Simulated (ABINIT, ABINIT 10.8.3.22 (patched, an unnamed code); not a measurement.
## Quasiparticle gap of BaO (Fm-3m) in ABINIT

Wanted: ground state, empty states, screening and self-energy for BaO (Fm-3m).

Calculated with ABINIT 10.8.3.22 (patched build); LDA and many-body steps on it, plane waves.

This is a report of a sequence of runs, with most program output left out.

The database entry behind the starting cell differs from later determinations by our own check (about 0.7 % short), so it need not match the best structure at ambient conditions.

### 1. Starting point

The structure is cubic, space group Fm-3m (No. 225). The conventional cell has a = 5.500 Å, b = 5.500 Å, c = 5.500 Å, α = 90.00°, β = 90.00°, γ = 90.00°. Nearest to Ba lie 6 O at 2.75 Å. O has 6 Ba at 2.75 Å nearest. Farther neighbours and most contacts between anions are not listed.

The cell and positions come from the Crystallography Open Database and are kept as given unless a step says otherwise. Spin-orbit coupling is left out unless a step names it.

### 2. Ground state

This step: ABINIT 10.8.3.22 (patched build); DFT, LDA, plane waves, norm-conserving pseudopotentials.

The ground-state density comes first.

Contents of run.abi:

```
acell 3*1.0 Angstrom
rprim 
  -0.000000000000 2.750000000000 2.750000000000
  2.750000000000 -0.000000000000 2.750000000000
  2.750000000000 2.750000000000 -0.000000000000
ntypat 2
znucl 56 8
natom 2
typat 1 2
xred 
  0.000000000000 0.000000000000 0.000000000000
  0.500000000000 0.500000000000 0.500000000000
pp_dirpath "pseudos"
pseudos "Ba.upf, O.upf"
ecut 36
ngkpt 6 6 6
nshiftk 1
shiftk 0 0 0
kptopt 1
chksymbreak 0
nband 13
occopt 1
tolvrs 1e-10
nstep 60
prtwf 0
optforces 0
optstress 0
indata_prefix "in"
outdata_prefix "out"
tmpdata_prefix "tmp"
```

Launch:

```bash
abinit run.abi > log
```

Elapsed: 19 s, on 1 MPI rank of Arm Neoverse V1, shared host; peak memory 0.07 GiB.

Numbers from this step:

| Quantity | Value |
| --- | --- |
| total energy | -1218.7187 eV |
| gap | 1.801 eV |
| k of the valence top | 0.5, 0.5, 0 |
| k of the conduction bottom | 0.5, 0.5, 0 |
| least direct gap | 1.801 eV |

The gap is direct, at (0.500, 0.500, 0.000).

### 3. Bands along the symmetry lines

Levels along a band path, at the cheap level, show where the edges lie and whether the meshes to come will hold them.

Contents of run.abi:

```
acell 3*1.0 Angstrom
rprim 
  -0.000000000000 2.750000000000 2.750000000000
  2.750000000000 -0.000000000000 2.750000000000
  2.750000000000 2.750000000000 -0.000000000000
ntypat 2
znucl 56 8
natom 2
typat 1 2
xred 
  0.000000000000 0.000000000000 0.000000000000
  0.500000000000 0.500000000000 0.500000000000
pp_dirpath "pseudos"
pseudos "Ba.upf, O.upf"
ecut 36
iscf -2
irdden 1
kptopt 0
nkpt 50
kpt 
  0.00000000 0.00000000 0.00000000
  0.06250000 0.00000000 0.06250000
  0.12500000 0.00000000 0.12500000
  0.18750000 0.00000000 0.18750000
  0.25000000 0.00000000 0.25000000
  0.31250000 0.00000000 0.31250000
  0.37500000 0.00000000 0.37500000
  0.43750000 0.00000000 0.43750000
  0.50000000 0.00000000 0.50000000
  0.51562500 0.03125000 0.51562500
  0.53125000 0.06250000 0.53125000
  0.54687500 0.09375000 0.54687500
  0.56250000 0.12500000 0.56250000
  0.57812500 0.15625000 0.57812500
  0.59375000 0.18750000 0.59375000
  0.60937500 0.21875000 0.60937500
  0.62500000 0.25000000 0.62500000
  0.37500000 0.37500000 0.75000000
  0.32812500 0.32812500 0.65625000
  0.28125000 0.28125000 0.56250000
  0.23437500 0.23437500 0.46875000
  0.18750000 0.18750000 0.37500000
  0.14062500 0.14062500 0.28125000
  0.09375000 0.09375000 0.18750000
  0.04687500 0.04687500 0.09375000
  0.00000000 0.00000000 0.00000000
  0.06250000 0.06250000 0.06250000
  0.12500000 0.12500000 0.12500000
  0.18750000 0.18750000 0.18750000
  0.25000000 0.25000000 0.25000000
  0.31250000 0.31250000 0.31250000
  0.37500000 0.37500000 0.37500000
  0.43750000 0.43750000 0.43750000
  0.50000000 0.50000000 0.50000000
  0.50000000 0.46875000 0.53125000
  0.50000000 0.43750000 0.56250000
  0.50000000 0.40625000 0.59375000
  0.50000000 0.37500000 0.62500000
  0.50000000 0.34375000 0.65625000
  0.50000000 0.31250000 0.68750000
  0.50000000 0.28125000 0.71875000
  0.50000000 0.25000000 0.75000000
  0.50000000 0.21875000 0.71875000
  0.50000000 0.18750000 0.68750000
  0.50000000 0.15625000 0.65625000
  0.50000000 0.12500000 0.62500000
  0.50000000 0.09375000 0.59375000
  0.50000000 0.06250000 0.56250000
  0.50000000 0.03125000 0.53125000
  0.50000000 0.00000000 0.50000000
istwfk *1
nband 15
nbdbuf 2
tolwfr 1e-08
nstep 40
prtwf 0
prtvol 0
indata_prefix "in"
outdata_prefix "out"
tmpdata_prefix "tmp"
```

Launch:

```bash
abinit run.abi > log
```

Run time: 25 s. Hardware: 1 MPI rank; peak memory 0.09 GiB.

This step gave:

- gap: 1.801 eV
- k of the valence top: 0.5, 0, 0.5
- k of the conduction bottom: 0.5, 0, 0.5
- least direct gap: 1.801 eV

The gap is 1.801 eV, as in the run before at this level.

The electronic bands at the labelled points (eV, zero at the top of the highest filled band; v1 is the highest filled band, c1 the lowest empty one):

| point | v4 | v3 | v2 | v1 | c1 | c2 | c3 | c4 |
| --- | --- | --- | --- | --- | --- | --- | --- | --- |
| Γ | -10.22 | -0.45 | -0.45 | -0.45 | 3.42 | 4.64 | 4.64 | 4.64 |
| halfway | -10.50 | -1.46 | -0.42 | -0.42 | 2.82 | 5.17 | 6.93 | 6.93 |
| X | -10.86 | -0.22 | -0.22 | 0.00 | 1.80 | 6.06 | 9.07 | 9.17 |
| halfway | -10.81 | -0.48 | -0.40 | -0.04 | 2.21 | 6.40 | 7.88 | 9.27 |
| U | -10.69 | -1.02 | -0.82 | -0.16 | 3.28 | 6.49 | 7.12 | 8.71 |
| jump to K | -10.69 | -1.02 | -0.82 | -0.16 | 3.28 | 6.49 | 7.12 | 8.71 |
| halfway | -10.26 | -1.68 | -1.39 | -0.50 | 4.21 | 5.55 | 5.78 | 6.87 |
| Γ | -10.22 | -0.45 | -0.45 | -0.45 | 3.42 | 4.64 | 4.64 | 4.64 |
| halfway | -10.29 | -1.44 | -1.08 | -1.08 | 4.35 | 5.70 | 5.74 | 5.74 |
| L | -10.35 | -2.15 | -1.60 | -1.60 | 4.87 | 7.23 | 7.23 | 7.96 |
| halfway | -10.32 | -1.66 | -1.00 | -0.93 | 4.76 | 5.37 | 7.93 | 7.97 |
| W | -10.27 | -1.45 | -0.23 | -0.23 | 4.49 | 4.49 | 6.98 | 9.92 |
| halfway | -10.57 | -0.87 | -0.28 | -0.08 | 2.58 | 6.58 | 6.97 | 9.46 |
| X | -10.86 | -0.22 | -0.22 | 0.00 | 1.80 | 6.06 | 9.07 | 9.17 |

### 4. Empty states on the mesh, 4×4×4 mesh, 112 bands

The sums over transitions need many empty states on a uniform mesh; this step solves for them.

Contents of run.abi:

```
acell 3*1.0 Angstrom
rprim 
  -0.000000000000 2.750000000000 2.750000000000
  2.750000000000 -0.000000000000 2.750000000000
  2.750000000000 2.750000000000 -0.000000000000
ntypat 2
znucl 56 8
natom 2
typat 1 2
xred 
  0.000000000000 0.000000000000 0.000000000000
  0.500000000000 0.500000000000 0.500000000000
pp_dirpath "pseudos"
pseudos "Ba.upf, O.upf"
ecut 36
ngkpt 4 4 4
nshiftk 1
shiftk 0 0 0
kptopt 1
chksymbreak 0
iscf -2
irdden 1
istwfk *1
nband 112
nbdbuf 10
tolwfr 1e-09
nstep 60
prtvol 0
indata_prefix "in"
outdata_prefix "out"
tmpdata_prefix "tmp"
```

Launch:

```bash
abinit run.abi > log
```

Wall time 55 s (1 MPI rank); peak memory 0.1 GiB.

This step gave:

```
gap                                                           : 1.801 eV
k of the valence top                                          : 0.5, 0.5, 0
k of the conduction bottom                                    : 0.5, 0.5, 0
least direct gap                                              : 1.801 eV
k points computed                                             : 8
lowest point of the top converged band, above the valence top : 86.8993 eV
```

On this mesh the gap is 1.801 eV.

### 5. Screening, 4×4×4 mesh, 102 bands, screening to 176.9 eV

The RPA dielectric matrix is built and inverted for each q.

This step: RPA screening on LDA, plane waves, norm-conserving pseudopotentials.

run.abi: that of step 4 with these lines changed.

```diff
@@ -20,10 +20,11 @@
 chksymbreak 0
-iscf -2
-irdden 1
 istwfk *1
-nband 112
-nbdbuf 10
-tolwfr 1e-09
-nstep 60
-prtvol 0
+occopt 1
+irdwfk 1
+optdriver 3
+nband 102
+ecuteps 6.5
+inclvkb 2
+awtr 1
+symchi 1
 indata_prefix "in"
```

Launch:

```bash
abinit run.abi > log
```

Run time: 67 s. Hardware: 1 MPI rank; peak memory 0.45 GiB.

Numbers from this step:

```
ε∞ with local fields, on this mesh, along the program's q direction : 4.341
the same without local fields                                       : 4.832
plasma frequency                                                    : 23.03 eV
plane waves in the screening matrix                                 : 229
```

Local fields lower ε∞ by 10 %. On a Γ-centred mesh this coarse the value itself is usually too large, while a short band sum pulls it down.

### 6. Self-energy, 4×4×4 mesh, 102 bands, screening to 176.9 eV

The self-energy is evaluated for the states that the input lists, and the levels follow from it, in one-shot runs by the linearised quasiparticle equation.

This step: G0W0 on LDA, plane waves, norm-conserving pseudopotentials.

run.abi: that of step 5 with these lines changed.

```diff
@@ -23,8 +23,17 @@
 irdwfk 1
-optdriver 3
+optdriver 4
 nband 102
+gwcalctyp 0
+ecutsigx 36
+symsigma 1
+nkptgw 2
+kptgw 
+  0.5000000000 0.5000000000 0.0000000000
+  0.0000000000 0.0000000000 0.0000000000
+bdgw 
+  6 10
+  6 12
 ecuteps 6.5
-inclvkb 2
-awtr 1
-symchi 1
+irdscr 1
+ppmodel 1
 indata_prefix "in"
```

Launch:

```bash
abinit run.abi > log
```

Elapsed: 35 s, on 1 MPI rank; peak memory 0.48 GiB.

This step gave:

```
G0W0 gap on the points computed              : 3.174 eV
starting gap on the mesh                     : 1.801 eV
k of the valence top                         : 0.5, 0.5, 0
k of the conduction bottom                   : 0.5, 0.5, 0
Z at the valence top                         : 0.769
Z at the conduction bottom                   : 0.845
least direct G0W0 gap on the computed points : 3.174 eV
```

The gap on the mesh goes from 1.80 eV to 3.17 eV, a correction of +1.37 eV.

Limits: finite bands, cutoff and mesh; no spin-orbit coupling; coarse k mesh. v1 is the top filled band, c1 the lowest empty one. Levels before and after the correction, in eV, zero at the valence-band top of each column:

|  | conduction bottom | valence top |
| --- | --- | --- |
| Kohn-Sham | 1.80 | 0.00 |
| G0W0 | 3.17 | 0.00 |

|  | level | energy (eV) |
| --- | --- | --- |
| Kohn-Sham | (0.5 0.5 0) v3-v2 | -0.220 |
| Kohn-Sham | (0.5 0.5 0) v1 | 0.000 |
| Kohn-Sham | (0.5 0.5 0) c1 | 1.801 |
| Kohn-Sham | (0.5 0.5 0) c2 | 6.065 |
| G0W0 | (0.5 0.5 0) v3-v2 | -0.197 |
| G0W0 | (0.5 0.5 0) v1 | 0.000 |
| G0W0 | (0.5 0.5 0) c1 | 3.174 |
| G0W0 | (0.5 0.5 0) c2 | 7.683 |

### 7. Where the time went

Times are wall times on 1 MPI rank of Arm Neoverse V1, shared host, good to a factor of about two.

| step | time | share | memory (GiB) |
| --- | --- | --- | --- |
| ground state | 19 s | 10 % | 0.07 |
| bands along the symmetry lines | 25 s | 12 % | 0.09 |
| empty states on the mesh | 55 s | 27 % | 0.1 |
| screening | 67 s | 33 % | 0.45 |
| self-energy | 35 s | 18 % | 0.48 |

### 8. Outcome

| Property | Result |
| --- | --- |
| LDA gap | 1.80 eV, direct |
| G0W0 gap on the mesh | 3.17 eV |
| GW settings | 4×4×4 mesh, 102 bands, screening to 176.9 eV, Godby-Needs plasmon pole |
| known limits | not at the basis limit; no spin-orbit coupling; coarse k mesh |

G0W0 moves the gap on the mesh from 1.80 eV to 3.17 eV (+1.37 eV), with Z of 0.77 and 0.84 at the edges. Local fields lower the RPA ε∞ on this mesh from 4.83 to 4.34; a Γ-centred mesh this coarse tends to raise both, most where the direct gap is narrow, while a short band sum lowers them. Only 2 of the mesh's irreducible points were corrected, so a valley elsewhere could overtake. Bands and cutoff are finite, so the gap is not at the basis limit. The miss can reach some tenths of an eV and take either sign; the mesh is an error of its own. In the G0W0 run levels were corrected at 2 k points alone, so a gap called «on the mesh» is the least over those, and an edge elsewhere would be missed. The 4×4×4 mesh is coarse for this cell, which bears on the long-range parts of exchange and screening. The many-body steps are scalar-relativistic: spin-orbit coupling is not in them.

[Paths, hosts, dates, memory and timing lines, banners, echoed tables and standing remarks are left out of the program output.]

[Logs are printed without paths, hosts, clocks, repeated set-up lines and the standing remarks that a program may print on its own settings, such as how far it seeks lower states.]

[Runs of the session that timed out or met a known fault of the program may be left out.]

[Hosts, paths, dates, database ids (printed as entryN), source tags and the programs' standing remarks are cut or masked in the printed files.]

[G0W0 gaps are taken among the corrected bands and points alone; a level outside them can change the order at an edge.]

[Where the unnamed code stands beside ABINIT at settings called matched, ABINIT's density can come from a denser mesh and the files from another edition; pairs whose starting gaps differed by over 0.03 eV were left out, so agreement reads better than it is.]
